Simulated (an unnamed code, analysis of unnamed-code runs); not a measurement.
## Formation energy and levels of the substitutional impurity Mg_B in BN (F-43m)

Aim: at which Fermi levels does Mg_B in BN (F-43m) change its charge? The model is a cell of 64 host atoms with 1 B taken out and 1 Mg put in.

Method: place-levels on LDA runs: charge-transition levels and formation energies with image-charge correction and potential alignment at the atomic sites, in the unnamed code.

**1. The starting structure**

The cell holds 64 atoms: 31 B, 32 N and 1 Mg. Cell: a = 7.161 Å, b = 7.161 Å, c = 7.161 Å, α = 90.0°, β = 90.0°, γ = 90.0°. It derives from BN (space group F-43m). Nearest the centre at fractional (0.500, 0.500, 0.500): Mg57 at 0.00 Å, N31 at 1.55 Å, N46 at 1.55 Å, N53 at 1.55 Å, N8 at 1.55 Å, B27 at 2.53 Å, B19 at 2.53 Å, B12 at 2.53 Å.

Structure file:

```xyz
64
Lattice="7.1611 0.0000 0.0000 0.0000 0.0000 -7.1611 0.0000 7.1611 0.0000" Properties=species:S:1:pos:R:3 pbc="T T T"
B     0.0000    0.0000    0.0000
B     0.0000    1.7903   -1.7903
B     1.7903    1.7903    0.0000
B     1.7903    0.0000   -1.7903
N     0.8951    2.6854   -0.8951
N     0.8951    0.8951   -2.6854
N     2.6854    0.8951   -0.8951
N     2.6854    2.6854   -2.6854
B     0.0000    3.5806    0.0000
B     0.0000    5.3708   -1.7903
B     1.7903    5.3708    0.0000
B     1.7903    3.5806   -1.7903
N     0.8951    6.2660   -0.8951
N     0.8951    4.4757   -2.6854
N     2.6854    4.4757   -0.8951
N     2.6854    6.2660   -2.6854
B     0.0000    0.0000   -3.5806
B     0.0000    1.7903   -5.3708
B     1.7903    1.7903   -3.5806
B     1.7903    0.0000   -5.3708
N     0.8951    2.6854   -4.4757
N     0.8951    0.8951   -6.2660
N     2.6854    0.8951   -4.4757
N     2.6854    2.6854   -6.2660
B     0.0000    3.5806   -3.5806
B     0.0000    5.3708   -5.3708
B     1.7903    5.3708   -3.5806
B     1.7903    3.5806   -5.3708
N     0.8951    6.2660   -4.4757
N     0.8951    4.4757   -6.2660
N     2.6854    4.4757   -4.4757
N     2.6854    6.2660   -6.2660
B     3.5806    0.0000    0.0000
B     3.5806    1.7903   -1.7903
B     5.3708    1.7903    0.0000
B     5.3708    0.0000   -1.7903
N     4.4757    2.6854   -0.8951
N     4.4757    0.8951   -2.6854
N     6.2660    0.8951   -0.8951
N     6.2660    2.6854   -2.6854
B     3.5806    3.5806    0.0000
B     3.5806    5.3708   -1.7903
B     5.3708    5.3708    0.0000
B     5.3708    3.5806   -1.7903
N     4.4757    6.2660   -0.8951
N     4.4757    4.4757   -2.6854
N     6.2660    4.4757   -0.8951
N     6.2660    6.2660   -2.6854
B     3.5806    0.0000   -3.5806
B     3.5806    1.7903   -5.3708
B     5.3708    1.7903   -3.5806
B     5.3708    0.0000   -5.3708
N     4.4757    2.6854   -4.4757
N     4.4757    0.8951   -6.2660
N     6.2660    0.8951   -4.4757
N     6.2660    2.6854   -6.2660
Mg    3.5806    3.5806   -3.5806
B     3.5806    5.3708   -5.3708
B     5.3708    5.3708   -3.5806
B     5.3708    3.5806   -5.3708
N     4.4757    6.2660   -4.4757
N     4.4757    4.4757   -6.2660
N     6.2660    4.4757   -4.4757
N     6.2660    6.2660   -6.2660
```

Known beforehand: the electronic dielectric constant, 4.61, and the static one, 6.79, computed on the host (DFPT, PBEsol, on the LDA cell), and a cell off the functional's own equilibrium shifts the ionic part.

The cell's shortest repeat is 7.2 Å.

**2. What was run first**

A transition level is the Fermi level at which two charge states cost the same, so each charge needs its own total energy, at its own relaxed structure.

Random displacements of about 0.05 Å break the site symmetry at the start, so that the relaxation can reach a distorted minimum if there is one. Forces are taken at the zone centre alone. The cell holds 1 electron more than the neutral one, with a uniform background that keeps it neutral on the whole.

The sampling was tested on the host first: at the k-points planned (1x1x1 Gamma-centred) its energy lies 0.043 eV an atom from the dense-mesh value, so the final energies take a denser sampling.

One state's input; the others differ in charge, spin, start and seed, and in occupations where the table says so.

qm1.relax_smeared/input.yaml reads:

```yaml
crystal:
  lattice:
    - [7.16112293, 0.0, 0.0]
    - [0.0, 0.0, -7.16112293]
    - [0.0, 7.16112293, 0.0]
  atoms:
    - { symbol: B, position: [0.0, 0.0, 0.0] }
    - { symbol: B, position: [0.0, 0.25, 0.25] }
    - { symbol: B, position: [0.25, 0.0, 0.25] }
    - { symbol: B, position: [0.25, 0.25, 0.0] }
    - { symbol: "N", position: [0.125, 0.125, 0.375] }
    - { symbol: "N", position: [0.125, 0.375, 0.125] }
    - { symbol: "N", position: [0.375, 0.125, 0.125] }
    - { symbol: "N", position: [0.375, 0.375, 0.375] }
    - { symbol: B, position: [0.0, 0.0, 0.5] }
    - { symbol: B, position: [0.0, 0.25, 0.75] }
    - { symbol: B, position: [0.25, 0.0, 0.75] }
    - { symbol: B, position: [0.25, 0.25, 0.5] }
    - { symbol: "N", position: [0.125, 0.125, 0.875] }
    - { symbol: "N", position: [0.125, 0.375, 0.625] }
    - { symbol: "N", position: [0.375, 0.125, 0.625] }
    - { symbol: "N", position: [0.375, 0.375, 0.875] }
    - { symbol: B, position: [0.0, 0.5, 0.0] }
    - { symbol: B, position: [0.0, 0.75, 0.25] }
    - { symbol: B, position: [0.25, 0.5, 0.25] }
    - { symbol: B, position: [0.25, 0.75, 0.0] }
    - { symbol: "N", position: [0.125, 0.625, 0.375] }
    - { symbol: "N", position: [0.125, 0.875, 0.125] }
    - { symbol: "N", position: [0.375, 0.625, 0.125] }
    - { symbol: "N", position: [0.375, 0.875, 0.375] }
    - { symbol: B, position: [0.0, 0.5, 0.5] }
    - { symbol: B, position: [0.0, 0.75, 0.75] }
    - { symbol: B, position: [0.25, 0.5, 0.75] }
    - { symbol: B, position: [0.25, 0.75, 0.5] }
    - { symbol: "N", position: [0.125, 0.625, 0.875] }
    - { symbol: "N", position: [0.125, 0.875, 0.625] }
    - { symbol: "N", position: [0.375, 0.625, 0.625] }
    - { symbol: "N", position: [0.375, 0.875, 0.875] }
    - { symbol: B, position: [0.5, 0.0, 0.0] }
    - { symbol: B, position: [0.5, 0.25, 0.25] }
    - { symbol: B, position: [0.75, 0.0, 0.25] }
    - { symbol: B, position: [0.75, 0.25, 0.0] }
    - { symbol: "N", position: [0.625, 0.125, 0.375] }
    - { symbol: "N", position: [0.625, 0.375, 0.125] }
    - { symbol: "N", position: [0.875, 0.125, 0.125] }
    - { symbol: "N", position: [0.875, 0.375, 0.375] }
    - { symbol: B, position: [0.5, 0.0, 0.5] }
    - { symbol: B, position: [0.5, 0.25, 0.75] }
    - { symbol: B, position: [0.75, 0.0, 0.75] }
    - { symbol: B, position: [0.75, 0.25, 0.5] }
    - { symbol: "N", position: [0.625, 0.125, 0.875] }
    - { symbol: "N", position: [0.625, 0.375, 0.625] }
    - { symbol: "N", position: [0.875, 0.125, 0.625] }
    - { symbol: "N", position: [0.875, 0.375, 0.875] }
    - { symbol: B, position: [0.5, 0.5, 0.0] }
    - { symbol: B, position: [0.5, 0.75, 0.25] }
    - { symbol: B, position: [0.75, 0.5, 0.25] }
    - { symbol: B, position: [0.75, 0.75, 0.0] }
    - { symbol: "N", position: [0.625, 0.625, 0.375] }
    - { symbol: "N", position: [0.625, 0.875, 0.125] }
    - { symbol: "N", position: [0.875, 0.625, 0.125] }
    - { symbol: "N", position: [0.875, 0.875, 0.375] }
    - { symbol: Mg, position: [0.5, 0.5, 0.5] }
    - { symbol: B, position: [0.5, 0.75, 0.75] }
    - { symbol: B, position: [0.75, 0.5, 0.75] }
    - { symbol: B, position: [0.75, 0.75, 0.5] }
    - { symbol: "N", position: [0.625, 0.625, 0.875] }
    - { symbol: "N", position: [0.625, 0.875, 0.625] }
    - { symbol: "N", position: [0.875, 0.625, 0.625] }
    - { symbol: "N", position: [0.875, 0.875, 0.875] }
  host:
    repeats: [2, 2, 2]
    atoms:
      - { symbol: B, position: [0.0, 0.0, 0.0] }
      - { symbol: B, position: [0.0, 0.5, 0.5] }
      # ... 6 more atoms of the perfect host
total_charge: -1
basis:
  ecutwfc: 420
  xc_grid: 2
hamiltonian:
  xc: lda
kpoints:
  mp_grid: { grid: [1, 1, 1] }
scf:
  occupations: { method: fermi_dirac, width: 0.01 }
  max_iter: 100
output:
  forces: true
  charged_corrections:
    epsilon: 4.61
    static_epsilon: 6.79
    defect_position: [0.5, 0.5, 0.5]
relax:
  f_tol: 0.01
  max_steps: 80
  random_displacement: { amplitude: 0.05, seed: 809 }
checkpoint:
  write: "../qm1.relax_smeared.run"
  compress: false
  write_wavefunctions: true
  write_every: 100000
```

Run with:

```bash
dft run input.yaml --threads 4 --pin off --max-ram 8478MiB --backend cpu --events-out ev --progress --plain --runs-dir out
```

Defect states can disperse in a cell of this size, so the energy is taken again at a 2×2×2 shifted mesh, on the relaxed structure.

The run of this state that the levels use, under LDA:

qm1.point/input.yaml reads:

```yaml
crystal:
  checkpoint: "../qm1.relax_smeared.run"
  host: checkpoint
total_charge: -1
basis:
  ecutwfc: 420
  xc_grid: 2
hamiltonian:
  xc: lda
kpoints:
  mp_grid: { grid: [2, 2, 2], shift: [0.5, 0.5, 0.5] }
scf:
  occupations: { method: fermi_dirac, width: 0.01 }
  max_iter: 100
output:
  forces: true
  eigenvalues: true
  charged_corrections:
    epsilon: 4.61
    static_epsilon: 6.79
    defect_position: [0.5, 0.5, 0.5]
  eigenstates: { localisation: true }
  populations: true
  band_densities: [{ bands: [v1, v1] }, { bands: [c1, c1] }]
  write_density: true
  write_potential: true
  volumetric_format: npy
  elf: true
checkpoint:
  write: "../qm1.point.run"
  compress: false
  write_wavefunctions: false
  write_every: 100000
```

Relaxations under LDA at the zone centre alone; times on 4 threads of Arm Neoverse V2, shared host:

```tsv
charge	moment (μB)	occupations	outcome	steps	largest displacement against the far atoms (Å)	time
0	1	fermi-dirac	converged	7	0.26	35 s
−1	0	fermi-dirac	converged	6	0.25	13 s
```

Single points under LDA at a 2×2×2 shifted mesh; times on 4 threads of Arm Neoverse V2, shared host:

```tsv
charge	moment (μB)	occupations	outcome	time
0	1	fermi-dirac	converged	66 s
−1	0	fermi-dirac	converged	12 s
```

Distances (Å) from Mg57 to the nearest atoms after relaxation with LDA:

```tsv
charge	moment (μB)	1.	2.	3.	4.	5.	6.
−1	0	N 1.80	N 1.80	N 1.80	N 1.80	B 2.56	B 2.56
0	1	N 1.81	N 1.81	N 1.81	N 1.81	B 2.57	B 2.57
```

**3. Levels against the band edges, LDA**

A charged cell interacts with its images and the background, and its potential has another zero than the host's. place-levels removes the first by a point-charge model, screened by the static dielectric constant since the ions have relaxed around the charge, and the second by comparing potentials at atoms far from the defect.

The host is a run of the defect-free crystal in the same cutoffs, grids and k-points, so that basis and sampling errors cancel in part in the differences. The host is run in a cell of 8 atoms on a matching mesh. Its band edges are searched through the zone by a band path, so the gap is smaller than, or equal to, that on the mesh. Chemical potentials are energies per atom of B (alpha-rhombohedral (B12)) and Mg (hcp), run with the same functional and cutoff.

levels.point.yaml reads:

```yaml
host:
  run: host.point.run
states: [q0_M1.point.run, qm1.point.run]
geometry_from:
  q0_M1.point.run: q0_M1.relax_smeared.run
  qm1.point.run: qm1.relax_smeared.run
chemical_potentials:
  B:
    energy: -149.773834
    dataset: "<sha256 of the dataset>"
  Mg:
    energy: -1901.605549
    dataset: "<sha256 of the dataset>"
epsilon: 4.61
static_epsilon: 6.79
vertical:
  - { from: qm1.point.run, to: qm1.point_neutral.run }
```

Run with:

```bash
dft place-levels levels.point.yaml -- --threads 4 --pin off --max-ram 8478MiB
```

Numbers of over 12 decimals in the logs are rounded to 6 here.

Log:

```text
[... repeated set-up lines and file paths are left out, and long positions are rounded to six places ...]
(0/-1) 0.494 eV above the valence edge, 3.897 eV under the conduction edge
formation energy of charge 0: +6.966 eV with the Fermi level at the valence edge
formation energy of charge -1: +7.460 eV with the Fermi level at the valence edge
vertical -1 to 0: no energy, since no alignment is typed
  the change from vertical[0].from (qm1.point.run) to vertical[0].to (qm1.point_neutral.run): by its potential at epsilon 4.61 it stands at 0.502 0.500 0.500, with an rms radius of about 3.5 Å (2.0 2.0 2.0 Å across the planes of the cell's vectors); [...]
  edges by lda, gap 4.391 eV; the host is sampled to repeats of 20.25 Å
  the defect's cells are sampled to repeats of 20.25 Å, like sampling
  charge 0: +0.000 eV for its dipole among its images, +0.000 omitted
  states[0] (q0_M1.point.run): levels filled in part (TS 0.014 eV): its energy is of no whole electron's
  charge -1: -18579.9878 eV with its correction of +0.126 eV, at epsilon 6.79, aligned at sites: +0.2944 eV, mean over 35 atomic sites at or beyond 3.58 Å from the defect at [0.5000, 0.5000, 0.5000], with +0.000000 for the charge's moments and without [...]
  of states[0] (q0_M1.point.run): its alignment with the host at atomic sites is doubtful: the mean over the far sites moves by -0.0635 eV from their farther parts to their nearer, more than 0.05 eV. [...]
  of states[1] (qm1.point.run): it parts from the run at its places by a charge that spreads by about 2 Å along one vector (1.2 Å or more is wide), by its potential at epsilon 4.61, taken for that of held ions (one typed too small widens it), where the cell [...]
  of vertical[0].from (qm1.point.run): it parts from the run at its places by a charge that spreads by about 2 Å along one vector (1.2 Å or more is wide), by its potential at epsilon 4.61, taken for that of held ions (one typed too small widens it), where the [...]
  vertical[0].to (qm1.point_neutral.run): levels filled in part (TS 0.014 eV): its energy is of no whole electron's
```

Wall time 0.21 s (4 threads of Arm Neoverse V2, shared host).

Levels between the charges placed, in eV above the valence top:

```tsv
	gap (eV)	(0/−1)
LDA	4.39	0.49
```

Corrections by state:

```tsv
charge	moment (μB)	image terms and alignment (eV)	band filling (eV)	ε used	over the lowest of its charge, as the program ranks them, band filling apart (eV)
0	1.0	0.000	-	-	0.000
−1	0.0	0.126	-	6.79	0.000
```

The charged structures listed were also run neutral, and place-levels reads from each pair, by the potential or the spins, how wide the charge is by which they differ; that can be the carrier of either run.

```tsv
charge	rms radius (Å)	spread where it is widest against the cell (Å)	wide from (Å)	reading
−1	3.5	2.03	1.24	wide
```

The neutral runs of these pairs need not share the spin of the lowest neutral state, and very wide values only mean spread over the cell.

From the program's caveats on the states, each cut to its opening words:

- charge 0 (1 μB): its alignment with the host at atomic sites is doubtful: the mean over the far sites moves by -0.0635 eV from their farther parts to their nearer, more than [...]
- charge −1: it parts from the run at its places by a charge that spreads by about 2 Å along one vector (1.2 Å or more is wide), by its potential at epsilon 4.61, taken for [...]
- charge −1: its alignment with the host at atomic sites is doubtful: the mean over the far sites moves by -0.1045 eV from their farther parts to their nearer, more than [...]

Chemical potentials of the elements' reference phases, run alike. Formation energy by charge state (elemental references; gap 4.39 eV):

```tsv
charge	at valence top (eV)	at conduction bottom (eV)	correction included (eV)
0	6.97	6.97	0.00
−1	7.46	3.07	0.13
```

Fermi level (eV), lowest formation energy (eV) and a bar from the least value:
```
     0.00       6.97 ##############################
     0.40       6.97 ##############################
     0.80       6.66 ############################
     1.20       6.26 #########################
     1.60       5.86 ######################
     1.99       5.47 ##################
     2.40       5.06 ###############
     2.80       4.66 ############
     3.19       4.27 #########
     3.59       3.87 ######
     3.99       3.47 ###
     4.39       3.07
```

**4. Effect of the sampling**

The relaxations' own energies give the levels at their sampling, for comparison.

levels.relax_mesh.yaml reads:

```yaml
host:
  run: host.relax.run
states: [q0_M1.relax_smeared.run, qm1.relax_smeared.run]
chemical_potentials:
  B:
    energy: -149.773834
    dataset: "<sha256 of the dataset>"
  Mg:
    energy: -1901.605549
    dataset: "<sha256 of the dataset>"
```

Run with:

```bash
dft place-levels levels.relax_mesh.yaml -- --threads 4 --pin off --max-ram 8478MiB
```

Log:

```text
(0/-1) 0.649 eV above the valence edge, 3.705 eV under the conduction edge
formation energy of charge 0: +6.527 eV with the Fermi level at the valence edge
formation energy of charge -1: +7.176 eV with the Fermi level at the valence edge
  edges by lda, gap 4.355 eV; the host is sampled to repeats of 7.16 Å
[... the lines on each state left out ...]
```

Wall time 0.09 s (4 threads).

Levels between neighbouring charges, in eV above the valence top:

```tsv
	gap (eV)	(0/−1)
the zone centre alone	4.35	0.65
a 2×2×2 shifted mesh	4.39	0.49
```

Going from the zone centre alone to a 2×2×2 shifted mesh moves the levels that carry no band-filling term by up to 0.16 eV and formation energies against the elements by up to 0.44 eV.

**5. Another choice**

In this try the input is made faulty on purpose, to show what that does.

Another version of the file is tried.

levels.try0.yaml is levels.point.yaml with these lines changed:

```diff
-  B:
-    energy: -149.773834
-    dataset: "<sha256 of the dataset>"
-  Mg:
-    energy: -1901.605549
-    dataset: "<sha256 of the dataset>"
+  B: -149.773834
+  Mg: -1901.605549
```

Run with:

```bash
dft place-levels levels.try0.yaml -- --threads 4 --pin off --max-ram 8478MiB
```

Log:

```text
Error: YAML parse error: error: line 8 column 3: chemical_potentials.B: expected a mapping of `energy` and `dataset` (the content sha256 that the runs behind the energy print of the element's pseudopotential file), got a number
  --> <input>:8:3
   |
 6 |   qm1.point.run: qm1.relax_smeared.run
 7 | chemical_potentials:
 8 |   B: -149.773834
   |   ^ chemical_potentials.B: expected a mapping of `energy` and `dataset` (the content sha256 that the runs behind the energy print of the element's pseudopotential file), got a number
 9 |   Mg: -1901.605549
10 | epsilon: 4.61
   |
```

The job ended after 0.01 s (4 threads of Arm Neoverse V2, shared host).

The change: chemical potentials as bare numbers.

The command refused this file.

**6. Results**

```
gap of the host                                                             : 4.39 eV (LDA)
level (0/minus 1)                                                           : 0.49 eV above the valence top
lowest of the charges placed, just above the valence top (0.02 eV)          : 0
lowest of the charges placed, just below the conduction bottom (0.02 eV)    : −1
lowest formation energy at mid-gap of the charges run, elemental references : 5.26 eV
```

**Reading.** Of the charges placed (−1 and 0), the lowest changes at 0.49 eV (0/−1) above the valence top, in a gap of 4.39 eV. Charges above 0 and below −1 were not placed, so these runs say nothing of levels that involve them. States placed: 0 at 1 μB; −1 at 0 μB. Other spin states or structures, where not listed, weren't placed. Mg is taken at its element; compounds, which aren't counted here, bound the chemical potentials and would shift these formation energies. Going from the zone centre alone to a 2×2×2 shifted mesh moves the levels that carry no band-filling term by up to 0.16 eV and formation energies against the elements by up to 0.44 eV. The program doubts the alignment of potentials for at least one state, a sign that the cell is small. Limits: the images are only 7.2 Å apart; LDA makes the gap too small and tends to spread out bound carriers; where a gas molecule sets a chemical potential or the host's formation energy, its binding is uncorrected.

[Logs are printed without paths, hosts, clocks, repeated set-up lines and the standing remarks that a program may print on its own settings, such as how far it seeks lower states.]

[Hosts, paths, dates, database ids (printed as entryN), source tags and the programs' standing remarks are cut or masked in the printed files.]

[Where a table of states has a column of steps, it counts the stored structures, which are thinned; the runs took as many ionic steps or more.]

[A defect's name tells the site on which it was built; relaxed atoms can leave that site.]

[For some hosts the program warned that the k-mesh of the response run may be too coarse for force constants and the static dielectric constant; such warnings are not shown here.]
